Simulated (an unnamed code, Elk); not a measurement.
**How NaTaSe2 (model structure) absorbs and reflects light**

Aim: the dielectric function of NaTaSe2 (model structure), and the optical constants that follow from it. The structure is a model built here, which may or may not match a known phase. It was built so: All S replaced by Se and V replaced by Ta in the R3m structure of NaVS2. The cell is first relaxed with the unnamed code.

Main program and level: Elk 11.2.3 (patched build); DFT, PBE, all-electron APW+lo, Dirac cores, scalar-relativistic bands, independent-particle optical response without local fields.

### 1. Set-up

Symmetry: R3m, No. 160, trigonal system. Conventional cell: a = 3.614 Å, b = 3.614 Å, c = 22.701 Å, α = 90.00°, β = 90.00°, γ = 120.00°. Nearest to Ta lie 6 Se at 2.45 to 2.58 Å. Se has 3 Ta at 2.58 Å and 3 Na at 3.03 Å nearest. Nearest to Se lie 3 Ta at 2.45 Å and 3 Na at 3.31 Å. Na has 6 Se at 3.03 to 3.31 Å nearest. All S replaced by Se and V replaced by Ta in the R3m structure of NaVS2. Farther neighbours and most contacts between anions are not listed.

### 2. Relaxation

The structure was built or cut out here, so it is relaxed before any spectrum is computed.

This step: DFT, PBE, plane-wave PAW, default files, scalar-relativistic, relaxation (unnamed code).

input.yaml reads:

```yaml
crystal:
  lattice:
    - [1.8067767474, 1.0431430415, 7.5669351]
    - [-1.8067767474, 1.0431430415, 7.5669351]
    - [0.0, -2.086286083, 7.5669351]
  atoms:
    - { symbol: Ta, position: [0.0, 0.0, 0.0] }
    - { symbol: Se, position: [0.6, 0.6, 0.6] }
    - { symbol: Se, position: [0.39, 0.39, 0.39] }
    - { symbol: Na, position: [0.17, 0.17, 0.17] }
kpoints:
  mp_grid: { grid: [7, 7, 7] }
scf:
  occupations: { method: fermi_dirac, width: 0.05 }
hamiltonian:
  xc: pbe
output:
  forces: true
  stress: true
relax:
  f_tol: 0.02
  max_steps: 50
  cell: {}
```

Started as:

```sh
$ dft run input.yaml --threads 4 --pin off --max-ram 8192MiB --backend cpu --events-out ev --progress --plain --runs-dir out
```

Numbers of over 12 decimals in the logs are rounded to 6 here.

The log of the run:

```text
basis.fft_grid_basis auto: the FFT boxes are laid along the combinations [[1, 0, -1], [0, 1, -1], [0, 0, 1]] of the cell's own vectors, 3.614, 3.614 and 7.849 Å long. The dense box has 25×25×54 points. Along the cell's own vectors, as sized, it would have 54×54×54, 4.67 times as many. Of the 6 symmetry operations that the crystal satisfies within crystal.symmetry.tolerance (time reversal apart; of a slab, those that  [...]
Engine: dft, aarch64-unknown-linux-gnu
Pseudopotentials: kind: paw
Pseudopotential: Ta, paw, valence charge 13, recommended cutoff 420 eV (normal), Ta.paw
Pseudopotential: Se, paw, valence charge 16, recommended cutoff 420 eV (normal), Se.paw
Pseudopotential: Na, paw, valence charge 9, recommended cutoff 420 eV (normal), Na.paw
Functional definition: PBE
  parameter kappa = 0.804
  parameter beta = 0.066725
  exchange = pbe_x(kappa = kappa, mu = beta*pi^2/3)
  correlation = pbe_c(beta = beta)
Crystal: 4 atoms, lattice volume = 85.570 Å³
Basis set: ecut = 420 eV, 1663 PW (Γ), FFT grids on a1−a3, a2−a3, a3, exchange–correlation on 50×50×108 points (8 copies of the dense FFT grid, shifted against one another)
Bands: 33, of which v1, the nominal top of the filled ones, is band 27 counted from 1 (26 counted from 0)
Symmetry: 6 space group operations
Space group: R3m (ITA 160), of the structure as read, at distance tolerance 4.4e-5 Å
k-points: 44 of 343 (time reversal used)
Non-local potential: Ta, projectors of the file, l = 0: 3, l = 1: 2, l = 2: 2, l = 3: 1
Non-local potential: Se, projectors of the file, l = 0: 2, l = 1: 2, l = 2: 3, l = 3: 1
Non-local potential: Na, projectors of the file, l = 0: 3, l = 1: 2, l = 2: 1
PAW form: soft (Blöchl's): semilocal exchange-correlation on the pseudo side does not see the compensation charge
PAW one-centre angular grid: Ta, 590 points (default); XC on 64 Gauss nodes
PAW one-centre angular grid: Se, 590 points (default); XC on 64 Gauss nodes
PAW one-centre angular grid: Na, 110 points (default); XC on 64 Gauss nodes
Initial density: superposition of atomic densities (neutral atoms: chi_scale 0, normalization atom), corrected by the library's trained network
Initial wavefunctions: pseudopotential atomic-orbital guess
Functional: x = pbe(κ = 0.804, μ = 0.219515), c = pbe(β = 0.066725)
SCF iter   1: F=—  HF=-22359.108695 eV  |F-HF|=—  |Δ(HF+E_count)|=         —  Δρ=3.69e-3  dr2=4.06e-2  ethr=1.77e-3  ⟨swp⟩=6.0  Hψ=5676  notcnv=0
preconditioner: auto → LDOS  [metal: Δε(μ)=0.097 eV  Ē_g=9.045 eV  σ=0.050 eV  W_gap=0.45  n_scr=30 (ndim 8)  ℏωp=17.0 eV  f_vac=0.099  D(μ)=1.39/eV (n_scr^D=4)  β→1.0]
SCF iter   2: F=—  HF=-22359.108371 eV  |F-HF|=—  |Δ(HF+E_count)|=   3.23e-4  Δρ=2.27e-3  dr2=1.57e-2  ethr=7.51e-5  ⟨swp⟩=2.3  Hψ=2364  notcnv=0  defer=8
SCF iter   3: F=—  HF=-22359.105796 eV  |F-HF|=—  |Δ(HF+E_count)|=   2.57e-3  Δρ=4.98e-4  dr2=4.54e-4  ethr=2.91e-5  ⟨swp⟩=2.0  Hψ=2008  notcnv=0  defer=8
SCF iter   4: F=—  HF=-22359.105774 eV  |F-HF|=—  |Δ(HF+E_count)|=   2.24e-5  Δρ=1.19e-4  dr2=1.46e-5  ethr=8.40e-7  ⟨swp⟩=2.0  Hψ=1825  notcnv=0  defer=8
SCF iter   5: F=—  HF=-22359.105785 eV  |F-HF|=—  |Δ(HF+E_count)|=   1.05e-5  Δρ=2.73e-5  dr2=6.00e-7  ethr=2.70e-8  ⟨swp⟩=2.0  Hψ=2558  notcnv=0  defer=8
SCF iter   6: F=-22359.105785 eV  HF=-22359.105785 eV  |F-HF|=2.50e-8  |Δ(HF+E_count)|=   1.84e-7  Δρ=8.50e-6  dr2=5.05e-8  ethr=1.85e-10  ⟨swp⟩=5.0  Hψ=5567  notcnv=0
SCF 1 converged in 6 iterations: F = -22359.105785 eV  dr2 = 5.05e-8
  greatest PAW one-centre occupation: 1.000 electrons in one spin orbital (limit 2), on the Se atom at site 2 (counted from 0), in its partial waves of l = 2
relax step   1: F+E_penalty+E_count = -22359.10578472 eV  Δ(F+E_penalty+E_count) = +0.000e0 eV  max|allowed force component| = 4.398e0 eV/Å  Δτ_max = 0.0000 Å  P = +11.380 GPa  Ω = 85.570 Å³  (6 SCF iters, dr2 threshold 1.00e-7 eV, accepted)
Crystal: 4 atoms, lattice volume = 88.882 Å³
Basis set: ecut = 420 eV, 1705 PW (Γ), FFT grids on a1−a3, a2−a3, a3, exchange–correlation on 50×50×108 points (8 copies of the dense FFT grid, shifted against one another)
Initial density: handed on by an earlier stage of this run
Initial wavefunctions: those handed on with the density
iter 1 solved again at ethr=3.67e-4 eV; its pass at ethr=3.10e-3 eV (dr2=1.98e-1 eV) is discarded
SCF iter   1: F=—  HF=-22359.950135 eV  |F-HF|=—  |Δ(HF+E_count)|=         —  Δρ=1.33e-2  dr2=1.99e-1  ethr=3.67e-4  ⟨swp⟩=1.0  Hψ=7681  notcnv=0
preconditioner: auto → LDOS  [metal: Δε(μ)=0.108 eV  Ē_g=8.606 eV  σ=0.050 eV  W_gap=0.48  n_scr=30 (ndim 8)  ℏωp=16.7 eV  f_vac=0.075  D(μ)=0.91/eV (n_scr^D=2)  β→1.0]
SCF iter   2: F=—  HF=-22359.950432 eV  |F-HF|=—  |Δ(HF+E_count)|=   2.97e-4  Δρ=8.81e-3  dr2=2.26e-1  ethr=3.67e-4  ⟨swp⟩=3.6  Hψ=3078  notcnv=0
SCF iter   3: F=—  HF=-22359.895556 eV  |F-HF|=—  |Δ(HF+E_count)|=   5.49e-2  Δρ=1.18e-3  dr2=2.69e-3  ethr=3.67e-4  ⟨swp⟩=3.0  Hψ=2269  notcnv=0
SCF iter   4: F=—  HF=-22359.895626 eV  |F-HF|=—  |Δ(HF+E_count)|=   7.02e-5  Δρ=3.93e-4  dr2=1.80e-4  ethr=4.98e-6  ⟨swp⟩=2.1  Hψ=1938  notcnv=0
SCF iter   5: F=—  HF=-22359.895645 eV  |F-HF|=—  |Δ(HF+E_count)|=   1.92e-5  Δρ=7.49e-5  dr2=3.98e-6  ethr=3.33e-7  ⟨swp⟩=2.1  Hψ=2439  notcnv=0
SCF iter   6: F=—  HF=-22359.895647 eV  |F-HF|=—  |Δ(HF+E_count)|=   1.18e-6  Δρ=2.19e-5  dr2=4.93e-7  ethr=7.41e-10  ⟨swp⟩=5.0  Hψ=6249  notcnv=0
SCF iter   7: F=-22359.895647 eV  HF=-22359.895647 eV  |F-HF|=1.69e-8  |Δ(HF+E_count)|=   1.05e-7  Δρ=7.43e-6  dr2=5.38e-8  ethr=7.41e-10  ⟨swp⟩=4.2  Hψ=4987  notcnv=0
SCF 2 converged in 7 iterations: F = -22359.895647 eV  dr2 = 5.38e-8
  greatest PAW one-centre occupation: 1.000 electrons in one spin orbital (limit 2), on the Se atom at site 1 (counted from 0), in its partial waves of l = 2
relax step   2: F+E_penalty+E_count = -22359.89564663 eV  Δ(F+E_penalty+E_count) = -7.899e-1 eV  max|allowed force component| = 6.586e-1 eV/Å  Δτ_max = 0.1949 Å  P = -0.964 GPa  Ω = 88.882 Å³  energy of the carried Pulay correction = -4.543e-4 eV  (7 SCF iters, dr2 threshold 4.00e-7 eV, accepted)
Crystal: 4 atoms, lattice volume = 87.596 Å³
Basis set: ecut = 420 eV, 1675 PW (Γ), FFT grids on a1−a3, a2−a3, a3, exchange–correlation on 50×50×108 points (8 copies of the dense FFT grid, shifted against one another)
iter 1 solved again at ethr=2.73e-5 eV; its pass at ethr=3.10e-3 eV (dr2=1.47e-2 eV) is discarded
SCF iter   1: F=—  HF=-22359.938466 eV  |F-HF|=—  |Δ(HF+E_count)|=         —  Δρ=3.60e-3  dr2=1.50e-2  ethr=2.73e-5  ⟨swp⟩=1.0  Hψ=6701  notcnv=0
preconditioner: auto → LDOS  [metal: Δε(μ)=0.062 eV  Ē_g=8.547 eV  σ=0.050 eV  W_gap=0.30  n_scr=30 (ndim 8)  ℏωp=16.8 eV  f_vac=0.069  D(μ)=0.96/eV (n_scr^D=2)  β→1.0]
SCF iter   2: F=—  HF=-22359.937885 eV  |F-HF|=—  |Δ(HF+E_count)|=   5.81e-4  Δρ=2.10e-3  dr2=1.52e-2  ethr=2.73e-5  ⟨swp⟩=2.4  Hψ=2784  notcnv=0
SCF iter   3: F=—  HF=-22359.934861 eV  |F-HF|=—  |Δ(HF+E_count)|=   3.02e-3  Δρ=2.83e-4  dr2=1.96e-4  ethr=2.73e-5  ⟨swp⟩=2.0  Hψ=2031  notcnv=0
SCF iter   4: F=—  HF=-22359.934822 eV  |F-HF|=—  |Δ(HF+E_count)|=   3.95e-5  Δρ=8.02e-5  dr2=3.61e-6  ethr=3.62e-7  ⟨swp⟩=2.0  Hψ=1804  notcnv=0
SCF iter   5: F=—  HF=-22359.934824 eV  |F-HF|=—  |Δ(HF+E_count)|=   2.16e-6  Δρ=1.82e-5  dr2=7.66e-7  ethr=7.41e-10  ⟨swp⟩=5.0  Hψ=5450  notcnv=0
SCF iter   6: F=-22359.934824 eV  HF=-22359.934824 eV  |F-HF|=1.29e-8  |Δ(HF+E_count)|=   4.17e-8  Δρ=3.75e-6  dr2=2.02e-8  ethr=7.41e-10  ⟨swp⟩=4.0  Hψ=4844  notcnv=0
SCF 3 converged in 6 iterations: F = -22359.934824 eV  dr2 = 2.02e-8
relax step   3: F+E_penalty+E_count = -22359.93482382 eV  Δ(F+E_penalty+E_count) = -3.918e-2 eV  max|allowed force component| = 3.256e-1 eV/Å  Δτ_max = 0.0463 Å  P = -1.164 GPa  Ω = 87.596 Å³  energy of the carried Pulay correction = -2.800e-4 eV  (6 SCF iters, dr2 threshold 4.00e-7 eV, accepted)
[...]
relax step   4: F+E_penalty+E_count = -22359.96727845 eV  Δ(F+E_penalty+E_count) = -3.245e-2 eV  max|allowed force component| = 1.453e-1 eV/Å  Δτ_max = 0.0926 Å  P = -0.030 GPa  Ω = 84.036 Å³  energy of the carried Pulay correction = +2.164e-4 eV  (6 SCF iters, dr2 threshold 4.00e-7 eV, accepted)
[...]
relax step   5: F+E_penalty+E_count = -22359.97016873 eV  Δ(F+E_penalty+E_count) = -2.890e-3 eV  max|allowed force component| = 2.270e-2 eV/Å  Δτ_max = 0.0227 Å  P = +0.003 GPa  Ω = 84.646 Å³  energy of the carried Pulay correction = +1.298e-4 eV  (5 SCF iters, dr2 threshold 4.00e-7 eV, accepted)
[...]
relax step   6: F+E_penalty+E_count = -22359.97025798 eV  Δ(F+E_penalty+E_count) = -8.925e-5 eV  max|allowed force component| = 2.160e-3 eV/Å  Δτ_max = 0.0045 Å  P = -0.010 GPa  Ω = 84.601 Å³  energy of the carried Pulay correction = +1.363e-4 eV  (5 SCF iters, dr2 threshold 3.22e-8 eV, accepted)
Basis set: ecut = 420 eV, 1621 PW (Γ), FFT grids on a1−a3, a2−a3, a3, exchange–correlation on 48×48×108 points (8 copies of the dense FFT grid, shifted against one another)
Initial wavefunctions: pseudopotential atomic-orbital guess (no wavefunctions were taken with the density)
iter 1 solved again at ethr=3.55e-8 eV; its pass at ethr=3.10e-3 eV (dr2=1.92e-5 eV) is discarded
SCF iter   1: F=—  HF=-22359.969329 eV  |F-HF|=—  |Δ(HF+E_count)|=         —  Δρ=2.48e-4  dr2=1.51e-6  ethr=3.55e-8  ⟨swp⟩=3.1  Hψ=9606  notcnv=0
preconditioner: auto → LDOS  [metal: Δε(μ)=0.049 eV  Ē_g=8.653 eV  σ=0.050 eV  W_gap=0.24  n_scr=30 (ndim 8)  ℏωp=17.1 eV  f_vac=0.060  D(μ)=1.08/eV (n_scr^D=2)  β→1.0]
SCF iter   2: F=—  HF=-22359.970157 eV  |F-HF|=—  |Δ(HF+E_count)|=   8.28e-4  Δρ=1.22e-5  dr2=9.09e-7  ethr=2.81e-9  ⟨swp⟩=2.0  Hψ=1998  notcnv=0
SCF iter   3: F=—  HF=-22359.970156 eV  |F-HF|=—  |Δ(HF+E_count)|=   6.47e-7  Δρ=8.18e-6  dr2=6.11e-8  ethr=1.68e-9  ⟨swp⟩=2.0  Hψ=1745  notcnv=0
SCF iter   4: F=—  HF=-22359.970156 eV  |F-HF|=—  |Δ(HF+E_count)|=   4.91e-7  Δρ=1.99e-6  dr2=9.49e-9  ethr=1.13e-10  ⟨swp⟩=2.3  Hψ=2543  notcnv=0
SCF iter   5: F=—  HF=-22359.970156 eV  |F-HF|=—  |Δ(HF+E_count)|=   1.23e-8  Δρ=6.50e-7  dr2=1.30e-9  ethr=1.76e-11  ⟨swp⟩=2.0  Hψ=1739  notcnv=0
SCF iter   6: F=—  HF=-22359.970156 eV  |F-HF|=—  |Δ(HF+E_count)|=  8.37e-10  Δρ=1.27e-7  dr2=7.60e-11  ethr=2.41e-12  ⟨swp⟩=2.0  Hψ=1768  notcnv=0
SCF iter   7: F=-22359.970156 eV  HF=-22359.970156 eV  |F-HF|=7.28e-12  |Δ(HF+E_count)|=  2.55e-11  Δρ=2.67e-8  dr2=8.15e-13  ethr=1.00e-12  ⟨swp⟩=4.0  Hψ=4705  notcnv=0
SCF 7 converged in 7 iterations: F = -22359.970156 eV  dr2 = 8.15e-13
relax step   7: F+E_penalty+E_count = -22359.97015637 eV  Δ(F+E_penalty+E_count) = +1.016e-4 eV  max|allowed force component| = 2.169e-3 eV/Å  Δτ_max = 0.0000 Å  P = -0.014 GPa  Ω = 84.601 Å³  stress off target by 1.45e-2 GPa  SCF on the basis re-selected at this cell (its energy is not comparable with the rows above)  (7 SCF iters)
basis re-selected at this cell: Δ(F+E_penalty+E_count) = +1.016e-4 eV, ΔP = -0.004 GPa vs the last step (what re-selecting the basis moved, of the pressure what is left beyond the Pulay correction that the steps carried, after the strain that the cell walked since its last selection, with what the two solves' SCF thresholds leave and, on support functions, any second-order correction that the steps lacked; it is no measure of the basis error at this ecutwfc). The dense FFT grid was sized anew with the basis: this SCF ran on 24×24×54 points, the steps before it on 25×25×54, so part of this shift can come from that change (see relax.cell in the input reference). [rest of the remark cut]
SCF converged after 7 iterations
Free energy (F): -22359.970156 eV
Harris-Foulkes:  -22359.970156 eV  (|F-HF|=7.28e-12)
Internal energy: -22359.961040 eV  (E = F + TS)
E sigma→0 (E₀):  -22359.965598 eV
Entropy (-TS):   -0.009117 eV (-2.279 meV/atom)
Fermi energy:    11.159992 eV
--- Per-component energies (eV) ---
  E_band       = -1083.330516
  E_kinetic    = 726.265091
  E_local      = -6970.134725  (includes V_loc(G=0)·N_el)
  E_nonlocal   = -1062.578880
  E_hartree    = 3195.120107
  E_xc         = -467.379942
  E_vxc        = -452.661123  (∫ρ·V_xc dr)
  E_paw        = -12482.140522  (= ΣΔE_a)
  E_vpaw       = 285.539925  (= ΣTr[D̂ρ^β])
  E_aug_tail   = -0.001073  (compensation charges beyond the density's cutoff)
  E_ewald      = -5299.111097
  E_smearing   = -0.009117  (= −TS)
  E_closure    = 0.000000  (closes the sum)
  Σ components = -22359.970156   (vs F -22359.970156, Δ=0.00e0)
--- Forces (eV/Å), atoms counted from 1 ---
  atom   1  Ta    -0.00000000     0.00000000     0.00002956
  atom   2  Se     0.00000000    -0.00000000    -0.00021272
  atom   3  Se    -0.00000000     0.00000000    -0.00198609
  atom   4  Na    -0.00000000     0.00000000     0.00216941
  max |Σ_I F_I| component: 1.59e-7 eV/Å
--- Stress (GPa, compression-positive) ---
       -0.014455       0.000000      -0.000000
        0.000000      -0.014455       0.000000
       -0.000000       0.000000      -0.012372
  P = ⅓ Tr σ = -0.0138 GPa (-0.138 kbar)
--- Relaxed structure (6 steps of the walk, 6 accepted, 1 SCFs on fresh bases) ---
  F+E_penalty+E_count = -22359.97015637 eV   max|allowed force component| = 2.169e-3 eV/Å   (the final SCF, on the basis selected at the relaxed cell)
  cell:  # Å, volume = 84.6005 Å³
    - [1.785363, 1.030780, 7.661771]
    - [-1.785363, 1.030780, 7.661771]
    - [0, -2.061560, 7.661771]
  atoms:
    - { symbol: Ta, position: [-0.0015117, -0.0015117, -0.0015117] }
    - { symbol: Se, position: [0.593135, 0.593135, 0.593135] }
    - { symbol: Se, position: [0.403715, 0.403715, 0.403715] }
    - { symbol: Na, position: [0.164662, 0.164662, 0.164662] }
```

It took 15 s on 4 threads of Arm Neoverse V2, shared host; peak memory 0.44 GiB; 56 s of CPU time.

Relaxation path:

| step | energy less that of the first step (eV) | largest force component (eV/Å) | pressure (GPa) | volume (Å³) |
| --- | --- | --- | --- | --- |
| 1 | 0.0000 | 4.3976 | 11.38 | 85.57 |
| 2 | -0.7899 | 0.6586 | -0.96 | 88.88 |
| 3 | -0.8290 | 0.3256 | -1.16 | 87.60 |
| 4 | -0.8615 | 0.1453 | -0.03 | 84.04 |
| 5 | -0.8644 | 0.0227 | 0.00 | 84.65 |
| 6 | -0.8645 | 0.0022 | -0.01 | 84.60 |
| 7* | -0.8644 | 0.0022 | -0.01 | 84.60 |

Relaxation steps marked * repeat the geometry before them on a plane-wave basis chosen anew for their cell, so energy and pressure can jump there.

Forces are held to the 6 operations that the run works with; a distortion that breaks them can't arise in this run.

| conventional cell, symmetrised | before | after | change |
| --- | --- | --- | --- |
| a (Å) | 3.614 | 3.571 | -1.2 % |
| b (Å) | 3.614 | 3.571 | -1.2 % |
| c (Å) | 22.701 | 22.985 | +1.3 % |
| volume (Å³/atom) | 21.39 | 21.15 | -1.1 % |

The atoms that moved most (Å, as changes of fractional coordinates times the final cell):

| atom | dx | dy | dz | length |
| --- | --- | --- | --- | --- |
| Se3 | 0.000 | 0.000 | 0.315 | 0.315 |
| Se2 | 0.000 | 0.000 | -0.158 | 0.158 |
| Na4 | 0.000 | 0.000 | -0.123 | 0.123 |
| Ta1 | 0.000 | 0.000 | -0.035 | 0.035 |

Final coordinates:

```xyz
4
Lattice="1.7854 1.0308 7.6618 -1.7854 1.0308 7.6618 0.0000 -2.0616 7.6618" Properties=species:S:1:pos:R:3 pbc="T T T"
Ta    0.0000    0.0000   -0.0347
Se    0.0000    0.0000   13.6334
Se    0.0000    0.0000    9.2795
Na    0.0000    0.0000    3.7848
```

The relaxation ends with a largest force component of 0.0022 eV/Å and a pressure of -0.01 GPa.

[end of part 1 of 2]

[Machine, clock and banner lines and Python warnings are left out of the logs.]

[Logs are printed without paths, hosts, clocks, repeated set-up lines and the standing remarks that a program may print on its own settings, such as how far it seeks lower states.]

[Hosts, paths, dates, database ids (printed as entryN), source tags and the programs' standing remarks are cut or masked in the printed files.]
